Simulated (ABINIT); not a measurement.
# Beyond one shot: KMgF3 (Pm-3m)

Wanted: G0W0 and self-consistent gaps of KMgF3 (Pm-3m), with the cost of the cycles.

Program: ABINIT 10.8.3. Level of theory: PBE and many-body steps on it, plane waves. Results are calculated unless marked as measured.

## 1. The structure

It takes space group Pm-3m (No. 221, cubic). Conventional cell: a = 3.986 Å, b = 3.986 Å, c = 3.986 Å, α = 90.00°, β = 90.00°, γ = 90.00°. Nearest to K lie 12 F at 2.82 Å. Nearest to Mg lie 6 F at 1.99 Å. F has 2 Mg at 1.99 Å and 4 K at 2.82 Å nearest. Farther neighbours and most contacts between anions are not listed.

The cell and positions come from the Crystallography Open Database and are kept as given unless a step says otherwise.

## 2. Empty states on the mesh, 2×2×2 mesh, 50 bands

This step: ABINIT 10.8.3; DFT, PBE, plane waves, norm-conserving pseudopotentials.

The sums over transitions need many empty states on a uniform mesh; this step solves for them.

The input, run.abi:

```
acell 3*1.0 Angstrom
rprim 
  3.985900000000 0.000000000000 0.000000000000
  0.000000000000 3.985900000000 0.000000000000
  0.000000000000 0.000000000000 3.985900000000
ntypat 3
znucl 19 12 9
natom 5
typat 1 2 3 3 3
xred 
  0.500000000000 0.500000000000 0.500000000000
  0.000000000000 0.000000000000 0.000000000000
  0.500000000000 0.000000000000 0.000000000000
  0.000000000000 0.500000000000 0.000000000000
  0.000000000000 0.000000000000 0.500000000000
pp_dirpath "pseudos"
pseudos "K.upf, Mg.upf, F.upf"
ecut 38
ngkpt 2 2 2
nshiftk 1
shiftk 0 0 0
kptopt 1
chksymbreak 0
iscf -2
irdden 1
istwfk *1
nband 50
nbdbuf 4
tolwfr 1e-09
nstep 60
prtvol 0
indata_prefix "in"
outdata_prefix "out"
tmpdata_prefix "tmp"
```

The run is started by

```
$ OMP_NUM_THREADS=1 mpirun -n 4 abinit run.abi > log
```

Numbers of over 12 decimals in the logs are rounded to 6 here.

Log:

```text
.Version 10.8.3 of ABINIT. v10.8.2 released Aug 2026.

 Symmetries : space group Pm -3 m (#221); Bravais cP (primitive cubic)
[... echo of the input left out ...]
== DATASET  1 ==================================================================
-   mpi_nproc: 4, omp_nthreads: 1 (-1 if OMP is not activated)

--- !DatasetInfo
iteration_state: {dtset: 1, }
dimensions: {natom: 5, nkpt: 4, mband: 50, nsppol: 1, nspinor: 1, nspden: 1, mpw: 4801, }
cutoff_energies: {ecut:  38.0, pawecutdg:  -1.0, }
[...]
0.73901    0.82475    0.82475    0.94193    0.94193    0.94193    0.95852    0.95852
   0.95852    1.00106    1.10317    1.10317    1.16221    1.16221    1.16221    1.19429
   1.19429    1.19429
 prteigrs : prtvol=0 or 1, do not print more k-points.

== END DATASET(S) ==============================================================
================================================================================

 -outvars: echo values of variables after computation  --------
            nband          50
             nkpt           4
          spgroup         221
 [... the other variables as echoed above ...]

 Calculation completed.
```

Elapsed: 9.3 s, on 4 MPI ranks of Arm Neoverse V1, shared host; peak memory 0.28 GiB; 37 s of CPU time.

This step gave:

```yaml
gap: 7.354 eV
k_of_the_valence_top: 0.5, 0.5, 0.5
k_of_the_conduction_bottom: 0, 0, 0
least_direct_gap: 7.679 eV
k_points_computed: 4
lowest_point_of_the_top_converged_band_above_the_valence_top: 29.68 eV
```

On this mesh the gap is 7.354 eV.

The density comes from a self-consistent run that is not shown.

## 3. Screening, 2×2×2 mesh, 46 bands, screening to 87.1 eV

The RPA dielectric matrix is built and inverted for each q.

This step: RPA screening on PBE, plane waves, norm-conserving pseudopotentials.

run.abi: that of step 2 with these lines changed.

```diff
@@ -23,10 +23,11 @@
 chksymbreak 0
-iscf -2
-irdden 1
 istwfk *1
-nband 50
-nbdbuf 4
-tolwfr 1e-09
-nstep 60
-prtvol 0
+occopt 1
+irdwfk 1
+optdriver 3
+nband 46
+ecuteps 3.2
+inclvkb 2
+awtr 1
+symchi 1
 indata_prefix "in"
```

Log:

```text
.Version 10.8.3 of ABINIT. v10.8.2 released Aug 2026.

 Symmetries : space group Pm -3 m (#221); Bravais cP (primitive cubic)
[... echo of the input left out ...]
== DATASET  1 ==================================================================
-   mpi_nproc: 4, omp_nthreads: 1 (-1 if OMP is not activated)

--- !DatasetInfo
iteration_state: {dtset: 1, }
dimensions: {natom: 5, nkpt: 4, mband: 46, nsppol: 1, nspinor: 1, nspden: 1, mpw: 4801, }
cutoff_energies: {ecut:  38.0, pawecutdg:  -1.0, }
electrons: {nelect:   4.00000000E+01, charge:   0.00000000E+00, occopt:   1.00000000E+00, tsmear:   1.00000000E-02, }

 SCREENING: Calculation of the susceptibility and dielectric matrices

 Based on a program developped by R.W. Godby, V. Olevano, G. Onida, and L. Reining.
 Incorporated in ABINIT by V. Olevano, G.-M. Rignanese, and M. Torrent.
.Using double precision arithmetic ; gwpc =  8

[... cell and pseudopotentials left out ...]
--------------------------------------------------------------------------------

 ==== K-mesh for the wavefunctions ====
 Number of points in the irreducible wedge :     4
[... list of points left out ...]
 Together with 48 symmetry operations and time-reversal symmetry
 yields     8 points in the full Brillouin Zone.

 ==== Q-mesh for the screening function ====
 Number of points in the irreducible wedge :     4
[... list of points left out ...]
 Together with 48 symmetry operations and time-reversal symmetry
 yields     8 points in the full Brillouin Zone.

 setmesh: FFT mesh size selected  =    27x   27x   27
          total number of points  =        19683

 vcoul_init : cutoff-mode = AUXILIARY_FUNCTION
 q-points for optical limit:   1
     1)      0.000010    0.000020    0.000030

- screening: taking advantage of time-reversal symmetry
- Maximum band index for partially occupied states nbvw = 20
- Remaining bands to be divided among processors   nbcw = 26
- Number of bands treated by each node ~6

 Number of electrons calculated from density =   40.0000; Expected =   40.0000
 average of density, n =  0.093602
 r_s =    1.3663
 omega_plasma =   29.5119 [eV]

 calculating chi0 at frequencies [eV] :
  1    0.000000E+00    0.000000E+00
  2    0.000000E+00    2.951194E+01

--------------------------------------------------------------------------------
  q-point number  1        q = ( 0.000000, 0.000000, 0.000000) [r.l.u.]
--------------------------------------------------------------------------------
[... chi0 elements left out ...]
 For q-point:  0.000010 0.000020 0.000030
  dielectric constant =   1.9830
  dielectric constant without local fields =   2.0992

  Average fulfillment of the sum rule on Im[epsilon] for q-point    1 :     22.15  [%]
[... wings left out ...]
  q-point number  2        q = ( 0.500000, 0.000000, 0.000000) [r.l.u.]
--------------------------------------------------------------------------------
[... chi0 elements left out ...]
  Average fulfillment of the sum rule on Im[epsilon] for q-point    2 :     30.16  [%]

 [... 2 further q-points ...]
```

The job ended after 5.3 s (4 MPI ranks; peak memory 0.46 GiB; 21 s of CPU time).

Numbers from this step:

```yaml
eps_infinity_with_local_fields_on_this_mesh_along_the_program_s_q_direction: 1.983
the_same_without_local_fields: 2.099
plasma_frequency: 29.51 eV
plane_waves_in_the_screening_matrix: 123
```

Local fields lower ε∞ by 6 %. On a Γ-centred mesh this coarse the value itself is usually too large, while a short band sum pulls it down.

## 4. G0W0

The self-energy is evaluated for the states that the input lists, and the levels follow from it, in one-shot runs by the linearised quasiparticle equation.

This step: G0W0 on PBE, plane waves, norm-conserving pseudopotentials.

run.abi: that of step 3 with these lines changed.

```diff
@@ -26,8 +26,17 @@
 irdwfk 1
-optdriver 3
+optdriver 4
 nband 46
+gwcalctyp 0
+ecutsigx 38
+symsigma 1
+nkptgw 2
+kptgw 
+  0.5000000000 0.5000000000 0.5000000000
+  0.0000000000 0.0000000000 0.0000000000
+bdgw 
+  18 23
+  18 23
 ecuteps 3.2
-inclvkb 2
-awtr 1
-symchi 1
+irdscr 1
+ppmodel 1
 indata_prefix "in"
```

Log:

```text
.Version 10.8.3 of ABINIT. v10.8.2 released Aug 2026.

 Symmetries : space group Pm -3 m (#221); Bravais cP (primitive cubic)
[... echo of the input left out ...]
== DATASET  1 ==================================================================
-   mpi_nproc: 4, omp_nthreads: 1 (-1 if OMP is not activated)

--- !DatasetInfo
iteration_state: {dtset: 1, }
dimensions: {natom: 5, nkpt: 4, mband: 46, nsppol: 1, nspinor: 1, nspden: 1, mpw: 4801, }
cutoff_energies: {ecut:  38.0, pawecutdg:  -1.0, }
electrons: {nelect:   4.00000000E+01, charge:   0.00000000E+00, occopt:   1.00000000E+00, tsmear:   1.00000000E-02, }

 SIGMA: Calculation of the GW corrections

 Based on a program developped by R.W. Godby, V. Olevano, G. Onida, and L. Reining.
 Incorporated in ABINIT by V. Olevano, G.-M. Rignanese, and M. Torrent.
.Using double precision arithmetic ; gwpc =  8

[... cell and pseudopotentials left out ...]
--------------------------------------------------------------------------------

 ==== K-mesh for the wavefunctions ====
 Number of points in the irreducible wedge :     4
[... list of points left out ...]
 Together with 48 symmetry operations and time-reversal symmetry
 yields     8 points in the full Brillouin Zone.

 ==== Q-mesh for screening function ====
 Number of points in the irreducible wedge :     4
[... list of points left out ...]
 Together with 48 symmetry operations and time-reversal symmetry
 yields     8 points in the full Brillouin Zone.

 vcoul_init : cutoff-mode = AUXILIARY_FUNCTION
 q-points for optical limit:   1
     1)      0.000010    0.000020    0.000030
 setmesh: FFT mesh size selected  =    45x   45x   45
          total number of points  =        91125

 Number of electrons calculated from density =   40.0000; Expected =   40.0000
 average of density, n =  0.093602
 r_s =    1.3663
 omega_plasma =   29.5119 [eV]

 === KS Band Gaps ===
  >>>> For spin  1
   Minimum direct gap =   7.6793 [eV], located at k-point      :   0.0000  0.0000  0.0000
   Fundamental gap    =   7.3534 [eV], Top of valence bands at :   0.5000  0.5000  0.5000
                                       Bottom of conduction at :   0.0000  0.0000  0.0000
 SIGMA fundamental parameters:
 PLASMON POLE MODEL  1
 number of plane-waves for SigmaX                 4801
 number of plane-waves for SigmaC and W            123
 number of plane-waves for wavefunctions          4801
 number of bands                                    46
 number of independent spin polarizations            1
 number of spinorial components                      1
 number of k-points in IBZ                           4
 number of q-points in IBZ                           4
 number of symmetry operations                      48
 number of k-points in BZ                            8
 number of q-points in BZ                            8
 number of frequencies for dSigma/dE                 9
 frequency step for dSigma/dE [eV]                0.25
 number of omega for Sigma on real axis              0
 max omega for Sigma on real axis  [eV]           0.00
 zcut for avoiding poles [eV]                     0.10

 EPSILON^-1 parameters (SCR file):
 dimension of the eps^-1 matrix on file            123
 dimension of the eps^-1 matrix used               123
 number of plane-waves for wavefunctions          4801
 number of bands                                    46
 number of q-points in IBZ                           4
 number of frequencies                               2
 number of real frequencies                          1
 number of imag frequencies                          1

 matrix elements of self-energy operator (all in [eV])

 Perturbative Calculation

--- !SelfEnergy_ee
iteration_state: {dtset: 1, }
kpoint     : [   0.500,    0.500,    0.500, ]
spin       : 1
KS_gap     :   10.483
QP_gap     :   15.548
Delta_QP_KS:    5.064
data: !SigmaeeData |
     Band     E0 <VxcDFT>   SigX SigC(E0)      Z dSigC/dE  Sig(E)    E-E0       E
       18   0.825 -22.989 -30.354   4.902   0.829  -0.206 -25.031  -2.042  -1.217
       19   0.825 -22.989 -30.354   4.902   0.829  -0.206 -25.031  -2.042  -1.217
       20   0.825 -22.989 -30.354   4.902   0.829  -0.206 -25.031  -2.042  -1.217
       21  11.308 -11.314  -5.632  -2.328   0.901  -0.110  -8.292   3.023  14.331
       22  11.308 -11.314  -5.632  -2.328   0.901  -0.110  -8.292   3.023  14.331
       23  11.308 -11.314  -5.632  -2.328   0.901  -0.110  -8.292   3.023  14.331

--- !SelfEnergy_ee
iteration_state: {dtset: 1, }
kpoint     : [   0.000,    0.000,    0.000, ]
spin       : 1
KS_gap     :    7.679
QP_gap     :   11.783
Delta_QP_KS:    4.104
data: !SigmaeeData |
     Band     E0 <VxcDFT>   SigX SigC(E0)      Z dSigC/dE  Sig(E)    E-E0       E
[...]
21   8.179 -10.716  -6.020  -2.434   0.901  -0.109  -8.677   2.039  10.218
       22  10.942 -10.106  -4.678  -2.253   0.904  -0.106  -7.237   2.870  13.812
       23  10.942 -10.106  -4.678  -2.253   0.904  -0.106  -7.237   2.870  13.812

== END DATASET(S) ==============================================================
================================================================================

 -outvars: echo values of variables after computation  --------
           etotal      0.0000000000E+00
            nband          46
             nkpt           4
          spgroup         221
 [... the other variables as echoed above ...]

 Calculation completed.
```

Run time: 4.1 s. Hardware: 4 MPI ranks; peak memory 0.59 GiB; 16 s of CPU time.

Numbers from this step:

- G0W0 gap on the points computed: 11.44 eV
- starting gap on the mesh: 7.354 eV
- k of the valence top: 0.5, 0.5, 0.5
- k of the conduction bottom: 0, 0, 0
- Z at the valence top: 0.829
- Z at the conduction bottom: 0.901
- least direct G0W0 gap on the computed points: 11.78 eV

The gap on the mesh goes from 7.35 eV to 11.44 eV, a correction of +4.08 eV.

## 5. QSGW, cycle 1

This step: QSGW on PBE, plane waves, norm-conserving pseudopotentials.

run.abi: that of step 4 with these lines changed.

```diff
@@ -28,12 +28,16 @@
 nband 46
-gwcalctyp 0
+gwcalctyp 28
 ecutsigx 38
-symsigma 1
-nkptgw 2
+symsigma 0
+nkptgw 4
 kptgw 
+  0.0000000000 0.0000000000 0.0000000000
+  0.5000000000 0.0000000000 0.0000000000
+  0.5000000000 0.5000000000 0.0000000000
   0.5000000000 0.5000000000 0.5000000000
-  0.0000000000 0.0000000000 0.0000000000
 bdgw 
-  18 23
-  18 23
+  12 26
+  12 26
+  12 26
+  12 26
 ecuteps 3.2
```

Log:

```text
.Version 10.8.3 of ABINIT. v10.8.2 released Aug 2026.

 Symmetries : space group Pm -3 m (#221); Bravais cP (primitive cubic)
[... echo of the input left out ...]
== DATASET  1 ==================================================================
-   mpi_nproc: 4, omp_nthreads: 1 (-1 if OMP is not activated)

--- !DatasetInfo
iteration_state: {dtset: 1, }
dimensions: {natom: 5, nkpt: 4, mband: 46, nsppol: 1, nspinor: 1, nspden: 1, mpw: 4801, }
cutoff_energies: {ecut:  38.0, pawecutdg:  -1.0, }
electrons: {nelect:   4.00000000E+01, charge:   0.00000000E+00, occopt:   1.00000000E+00, tsmear:   1.00000000E-02, }

 SIGMA: Calculation of the GW corrections

 Based on a program developped by R.W. Godby, V. Olevano, G. Onida, and L. Reining.
 Incorporated in ABINIT by V. Olevano, G.-M. Rignanese, and M. Torrent.
.Using double precision arithmetic ; gwpc =  8

[... cell and pseudopotentials left out ...]
--------------------------------------------------------------------------------

 ==== K-mesh for the wavefunctions ====
 Number of points in the irreducible wedge :     4
[... list of points left out ...]
 Together with 48 symmetry operations and time-reversal symmetry
 yields     8 points in the full Brillouin Zone.

 ==== Q-mesh for screening function ====
 Number of points in the irreducible wedge :     4
[... list of points left out ...]
 Together with 48 symmetry operations and time-reversal symmetry
 yields     8 points in the full Brillouin Zone.

 vcoul_init : cutoff-mode = AUXILIARY_FUNCTION
 q-points for optical limit:   1
     1)      0.000010    0.000020    0.000030
 setmesh: FFT mesh size selected  =    45x   45x   45
          total number of points  =        91125

 Number of electrons calculated from density =   40.0000; Expected =   40.0000
[...]
--- !SelfEnergy_ee
iteration_state: {dtset: 1, }
kpoint     : [   0.500,    0.500,    0.000, ]
spin       : 1
KS_gap     :   10.959
QP_gap     :   17.124
Delta_QP_KS:    6.165
data: !SigmaeeData |
     Band     E_DFT   <VxcDFT>   E(N-1)  <Hhartree>   SigX  SigC[E(N-1)]    Z     dSigC/dE  Sig[E(N)]  DeltaE  E(N)_pert E(N)_diago
[...]
--- !SelfEnergy_ee
iteration_state: {dtset: 1, }
kpoint     : [   0.500,    0.500,    0.500, ]
spin       : 1
KS_gap     :   10.483
QP_gap     :   16.298
Delta_QP_KS:    5.815
data: !SigmaeeData |
     Band     E_DFT   <VxcDFT>   E(N-1)  <Hhartree>   SigX  SigC[E(N-1)]    Z     dSigC/dE  Sig[E(N)]  DeltaE  E(N)_pert E(N)_diago
[...]
25    14.811   -14.253    14.811    29.063    -6.751    -2.290     1.000     0.000    -9.041     5.212    20.023    20.023
       26    14.869    -8.686    14.869    23.555    -3.427    -2.664     1.000     0.000    -6.091     2.595    17.465    20.023

 New Fermi energy :        1.617743E-01 Ha ,    4.402103E+00 eV

 === QP Band Gaps ===
  >>>> For spin  1
   Minimum direct gap =  12.4188 [eV], located at k-point      :   0.0000  0.0000  0.0000
   Fundamental gap    =  12.0777 [eV], Top of valence bands at :   0.5000  0.5000  0.5000
                                       Bottom of conduction at :   0.0000  0.0000  0.0000

 writing QP data on file : out_QPS

 Convergence of QP corrections
 >>>>> For spin  1 <<<<<
.  kptgw no:  1; Maximum DeltaE = (  -2.659  -0.000) for band index: 15
.  kptgw no:  2; Maximum DeltaE = (  -2.811  -0.000) for band index: 15
.  kptgw no:  3; Maximum DeltaE = (  -2.739  -0.000) for band index: 14
.  kptgw no:  4; Maximum DeltaE = (  -2.893  -0.001) for band index: 13

== END DATASET(S) ==============================================================
================================================================================

 -outvars: echo values of variables after computation  --------
           etotal      0.0000000000E+00
            nband          46
             nkpt           4
          spgroup         221
 [... the other variables as echoed above ...]

 Calculation completed.
```

Wall time 9.6 s (4 MPI ranks); peak memory 0.99 GiB; 38 s of CPU time.

This step gave:

| Quantity | Value |
| --- | --- |
| quasiparticle gap on the mesh | 12.08 eV |
| gap of the density functional on the mesh | 7.354 eV |
| k of the valence top | 0.5, 0.5, 0.5 |
| k of the conduction bottom | 0, 0, 0 |
| Z at the valence top | 1 |
| Z at the conduction bottom | 1 |
| least direct quasiparticle gap on the computed points | 12.42 eV |

Against G0W0 in ABINIT (2×2×2 mesh, 46 bands, screening to 87.1 eV, Godby-Needs plasmon pole), the gap moves by +0.643 eV.

[end of part 1 of 3]

[Paths, hosts, dates, memory and timing lines, banners, echoed tables and standing remarks are left out of the program output.]

[Logs are printed without paths, hosts, clocks, repeated set-up lines and the standing remarks that a program may print on its own settings, such as how far it seeks lower states.]

[Runs of the session that timed out or met a known fault of the program may be left out.]

[Hosts, paths, dates, database ids (printed as entryN), source tags and the programs' standing remarks are cut or masked in the printed files.]

[G0W0 gaps are taken among the corrected bands and points alone; a level outside them can change the order at an edge.]

[Where the unnamed code stands beside ABINIT at settings called matched, ABINIT's density can come from a denser mesh and the files from another edition; pairs whose starting gaps differed by over 0.03 eV were left out, so agreement reads better than it is.]
